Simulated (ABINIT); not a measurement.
# A GW chain in ABINIT: AlAs (F-43m)

Aim: the G0W0 gap of AlAs (F-43m) on PBE, step by step.

Program: ABINIT 10.8.3. Level of theory: PBE and many-body steps on it, plane waves. Results are calculated unless marked as measured.

**Experimental background.**

- Gap 3.018 eV: lowest direct gap at Gamma; earlier measurement quoted from literature, technique not stated; 300 K; bulk crystal (pure AlAs, literature value used as model input) (quoted in “Simultaneous Measurement of Mid-Infrared Refractive Indices in Thin-Film Heterostructures: Methodology and Results for GaAs/AlGaAs”, 2023, arxiv:2301.08293).

**1. Set-up**

It takes space group F-43m (No. 216, cubic). The conventional cell has a = 5.661 Å, b = 5.661 Å, c = 5.661 Å, α = 90.00°, β = 90.00°, γ = 90.00°. Al has 4 As at 2.45 Å nearest. Nearest to As lie 4 Al at 2.45 Å. Farther neighbours are not listed.

The cell and positions come from the Crystallography Open Database and are kept as given unless a step says otherwise.

**2. Ground state**

This step: ABINIT 10.8.3; DFT, PBE, plane waves, norm-conserving pseudopotentials.

The ground-state density comes first.

File run.abi:

```
acell 3*1.0 Angstrom
rprim 
  0.000000000000 2.830400000000 2.830400000000
  2.830400000000 0.000000000000 2.830400000000
  2.830400000000 2.830400000000 -0.000000000000
ntypat 2
znucl 13 33
natom 2
typat 1 2
xred 
  0.000000000000 0.000000000000 0.000000000000
  0.250000000000 0.250000000000 0.250000000000
pp_dirpath "pseudos"
pseudos "Al.upf, As.upf"
ecut 38
ngkpt 6 6 6
nshiftk 1
shiftk 0 0 0
kptopt 1
chksymbreak 0
nband 14
occopt 1
tolvrs 1e-10
nstep 60
prtwf 0
optforces 0
optstress 0
indata_prefix "in"
outdata_prefix "out"
tmpdata_prefix "tmp"
```

Run with:

```console
> OMP_NUM_THREADS=1 mpirun -n 4 abinit run.abi > log
```

Numbers of over 12 decimals in the logs are rounded to 6 here.

Log:

```text
.Version 10.8.3 of ABINIT. v10.8.2 released Aug 2026.

 Symmetries : space group F-4 3 m (#216); Bravais cF (face-center cubic)
================================================================================
 Values of the parameters that define the memory need of the present run
     intxc =       0    ionmov =       0      iscf =       7    lmnmax =       6
     lnmax =       6     mgfft =      45  mpssoang =       3    mqgrid =    3001
     natom =       2  nloc_mem =       1    nspden =       1   nspinor =       1
    nsppol =       1      nsym =      24    n1xccc =    2501    ntypat =       2
    occopt =       1   xclevel =       2
-    mband =          14        mffmem =           1         mkmem =           4
       mpw =        3455          nfft =       91125          nkpt =          16
================================================================================
  Rough estimation (10% accuracy) of disk space for files :
================================================================================

--------------------------------------------------------------------------------
------------- Echo of variables that govern the present computation ------------
--------------------------------------------------------------------------------
 -outvars: echo values of preprocessed input variables --------
            acell      1.8897261259E+00  1.8897261259E+00  1.8897261259E+00 Bohr

      chksymbreak           0
             ecut      3.80000000E+01 Hartree
-          fftalg         312

              ixc     -101130
              kpt      0.00000000E+00  0.00000000E+00  0.00000000E+00
                       1.66666667E-01  0.00000000E+00  0.00000000E+00
                       3.33333333E-01  0.00000000E+00  0.00000000E+00
                       5.00000000E-01  0.00000000E+00  0.00000000E+00
                       1.66666667E-01  1.66666667E-01  0.00000000E+00
                       3.33333333E-01  1.66666667E-01  0.00000000E+00
                       5.00000000E-01  1.66666667E-01  0.00000000E+00
                      -3.33333333E-01  1.66666667E-01  0.00000000E+00
                      -1.66666667E-01  1.66666667E-01  0.00000000E+00
   [... 5 further rows ...]
                      -3.33333333E-01  3.33333333E-01  1.66666667E-01
                      -3.33333333E-01  5.00000000E-01  1.66666667E-01
         kptrlatt        6    0    0      0    6    0      0    0    6
          kptrlen      4.53850618E+01
P           mkmem           4
            natom           2
            nband          14
            ngfft          45      45      45
             nkpt          16
            nstep          60
             nsym          24
           ntypat           2
              occ      2.000000  2.000000  2.000000  2.000000  2.000000  2.000000
                       2.000000  2.000000  2.000000  0.000000  0.000000  0.000000
                       0.000000  0.000000
        optforces           0
        optstress           0
            prtwf           0
            rprim      0.0000000000E+00  2.8304000000E+00  2.8304000000E+00
[...]
spgroup         216

           tolvrs      1.00000000E-10

             xred      0.0000000000E+00  0.0000000000E+00  0.0000000000E+00
[...]
znucl       13.00000   33.00000

================================================================================

 chkinp: Checking input parameters for consistency.

================================================================================
== DATASET  1 ==================================================================
-   mpi_nproc: 4, omp_nthreads: 1 (-1 if OMP is not activated)

--- !DatasetInfo
iteration_state: {dtset: 1, }
dimensions: {natom: 2, nkpt: 16, mband: 14, nsppol: 1, nspinor: 1, nspden: 1, mpw: 3455, }
cutoff_energies: {ecut:  38.0, pawecutdg:  -1.0, }
electrons: {nelect:   1.80000000E+01, charge:   0.00000000E+00, occopt:   1.00000000E+00, tsmear:   1.00000000E-02, }

 Real(R)+Recip(G) space primitive vectors, cartesian coordinates (Bohr,Bohr^-1):
 R(1)=  0.0000000  5.3486808  5.3486808  G(1)= -0.0934810  0.0934810  0.0934810
 R(2)=  5.3486808  0.0000000  5.3486808  G(2)=  0.0934810 -0.0934810  0.0934810
 R(3)=  5.3486808  5.3486808  0.0000000  G(3)=  0.0934810  0.0934810 -0.0934810
 Unit cell volume ucvol=  3.0603426E+02 bohr^3
 Angles (23,13,12)=  6.00000000E+01  6.00000000E+01  6.00000000E+01 degrees

 getcut: wavevector=  0.0000  0.0000  0.0000  ngfft=  45  45  45
         ecut(hartree)=     38.000   => boxcut(ratio)=   2.09621

--- Pseudopotential description ------------------------------------------------
- Al Generated using ONCVPSP code by D. R. Hamann
- 13.00000   3.00000  171031                  znucl, zion, pspdat
12 -101130 2 -1 1876                          pspcod,pspxc,lmax,lloc,mmax
     nproj     2     2     2
  pspatm : epsatm=    4.08140545
         --- l  ekb(1:nproj) -->
[...]
pspatm: atomic psp has been read  and splines computed

- As Generated using ONCVPSP code by D. R. Hamann
- 33.00000  15.00000  171031                  znucl, zion, pspdat
12 -101130 2 -1 1358                          pspcod,pspxc,lmax,lloc,mmax
     nproj     2     2     2
  pspatm : epsatm=   28.90894544
         --- l  ekb(1:nproj) -->
[...]
2  -10.035573   -4.078419
 pspatm: atomic psp has been read  and splines computed

   5.93826316E+02                                ecore*ucvol(ha*bohr**3)
--------------------------------------------------------------------------------

_setup2: Arith. and geom. avg. npw (full set) are    3419.949    3419.916

================================================================================

--- !BeginCycle
iteration_state: {dtset: 1, }
solver: {iscf: 7, nstep: 60, nline: 4, wfoptalg: 0, }
tolerances: {tolvrs: 1.00E-10, }

     iter   Etot(hartree)      deltaE(h)  residm     vres2
 ETOT  1  -107.14353865173    -1.071E+02 1.630E+00 4.199E+01
 ETOT  2  -108.39873008386    -1.255E+00 4.884E-02 1.474E+02
 ETOT  3  -108.41362755116    -1.490E-02 1.961E-02 3.934E+01
 ETOT  4  -108.41904231986    -5.415E-03 1.251E-03 2.015E-01
 ETOT  5  -108.41905902180    -1.670E-05 2.535E-04 2.506E-02
 ETOT  6  -108.41906182094    -2.799E-06 4.716E-05 1.423E-03
 ETOT  7  -108.41906197788    -1.569E-07 1.532E-05 1.159E-04
 ETOT  8  -108.41906199251    -1.463E-08 1.228E-05 1.699E-06
 ETOT  9  -108.41906199264    -1.289E-10 1.722E-05 4.514E-07
 ETOT 10  -108.41906199270    -5.900E-11 1.078E-05 1.182E-10
 ETOT 11  -108.41906199270    -7.105E-12 2.693E-05 2.892E-12

 At SCF step   11       vres2   =  2.89E-12 < tolvrs=  1.00E-10 =>converged.

--- !ResultsGS
iteration_state: {dtset: 1, }
comment   : Summary of ground state results
lattice_vectors:
- [  0.0000000,   5.3486808,   5.3486808, ]
- [  5.3486808,   0.0000000,   5.3486808, ]
- [  5.3486808,   5.3486808,  -0.0000000, ]
lattice_lengths: [   7.56418,    7.56418,    7.56418, ]
lattice_angles: [ 60.000,  60.000,  60.000, ] # degrees, (23, 13, 12)
lattice_volume:   3.0603426E+02
convergence: {deltae: -7.105E-12, res2:  2.892E-12, residm:  2.693E-05, diffor:  0.000E+00, }
etotal    :  -1.08419062E+02
entropy   :   0.00000000E+00
fermie    :   1.31275568E-01
cartesian_stress_tensor: null
pressure_GPa: null
xred      :
- [  0.0000E+00,   0.0000E+00,   0.0000E+00, Al]
- [  2.5000E-01,   2.5000E-01,   2.5000E-01, As]
cartesian_forces: null
force_length_stats: {min: null, max: null, mean: null, }

 Integrated electronic density in atomic spheres:
 ------------------------------------------------
 Atom  Sphere_radius  Integrated_density
    1        2.00000          0.89570238
    2        2.00000         12.42863373
================================================================================

 ----iterations are completed or convergence reached----

 Mean square residual over all n,k,spin=   13.389E-08; max=  26.933E-06
 reduced coordinates (array xred) for    2 atoms
       0.000000000000      0.000000000000      0.000000000000
       0.250000000000      0.250000000000      0.250000000000
 rms dE/dt=  0.0000E+00; max dE/dt=  0.0000E+00; dE/dt below (all hartree)
    1       0.000000000000      0.000000000000      0.000000000000
    2       0.000000000000      0.000000000000      0.000000000000

 cartesian coordinates (angstrom) at end:
    1      0.000000     0.000000     0.000000
    2      1.415200     1.415200     1.415200
 length scales=  1.889726125908  1.889726125908  1.889726125908 bohr
              =  1.000000000000  1.000000000000  1.000000000000 angstroms
 prteigrs : about to open file out_EIG
 Fermi (or HOMO) energy (hartree) =   0.13128   Average Vxc (hartree)=  -0.34166
 Eigenvalues (hartree) for nkpt=  16  k points:
 kpt#   1, nband= 14, wtk=  0.00463, kpt=  0.0000  0.0000  0.0000 (reduced coord)
  -1.13499   -1.13499   -1.13499   -1.13458   -1.13458   -0.30493    0.13128    0.13128
   0.13128    0.20643    0.28906    0.28906    0.28906    0.46354
 prteigrs : prtvol=0 or 1, do not print more k-points.

--- !EnergyTerms
iteration_state     : {dtset: 1, }
comment             : Components of total free energy in Hartree
kinetic             :  7.70070783171662E+01
hartree             :  3.74612051938251E+01
xc                  : -2.48544970229680E+01
Ewald energy        : -5.35193629854688E+01
psp_core            :  1.94039164300803E+00
local_psp           : -9.46058202986568E+01
non_local_psp       : -5.18480568396099E+01
total_energy        : -1.08419061992704E+02
total_energy_eV     : -2.95023297231043E+03
band_energy         : -1.16694165101506E+01

== END DATASET(S) ==============================================================
================================================================================

 -outvars: echo values of variables after computation  --------
           etotal     -1.0841906199E+02
            nband          14
             nkpt          16
          spgroup         216
 [... the other variables as echoed above ...]

 Calculation completed.
```

It took 12 s on 4 MPI ranks of Arm Neoverse V1, shared host; peak memory 0.32 GiB; 46 s of CPU time.

This step gave:

- total energy: -2950.2330 eV
- gap: 1.436 eV
- k of the valence top: 0, 0, 0
- k of the conduction bottom: 0.5, 0.5, 0
- least direct gap: 2.045 eV

The gap is indirect, with the least direct gap 0.61 eV higher.

(Part 1 of 3 ends here.)

[Paths, hosts, dates, memory and timing lines, banners, echoed tables and standing remarks are left out of the program output.]

[Logs are printed without paths, hosts, clocks, repeated set-up lines and the standing remarks that a program may print on its own settings, such as how far it seeks lower states.]

[Runs of the session that timed out or met a known fault of the program may be left out.]

[Hosts, paths, dates, database ids (printed as entryN), source tags and the programs' standing remarks are cut or masked in the printed files.]

[G0W0 gaps are taken among the corrected bands and points alone; a level outside them can change the order at an edge.]

[Where the unnamed code stands beside ABINIT at settings called matched, ABINIT's density can come from a denser mesh and the files from another edition; pairs whose starting gaps differed by over 0.03 eV were left out, so agreement reads better than it is.]
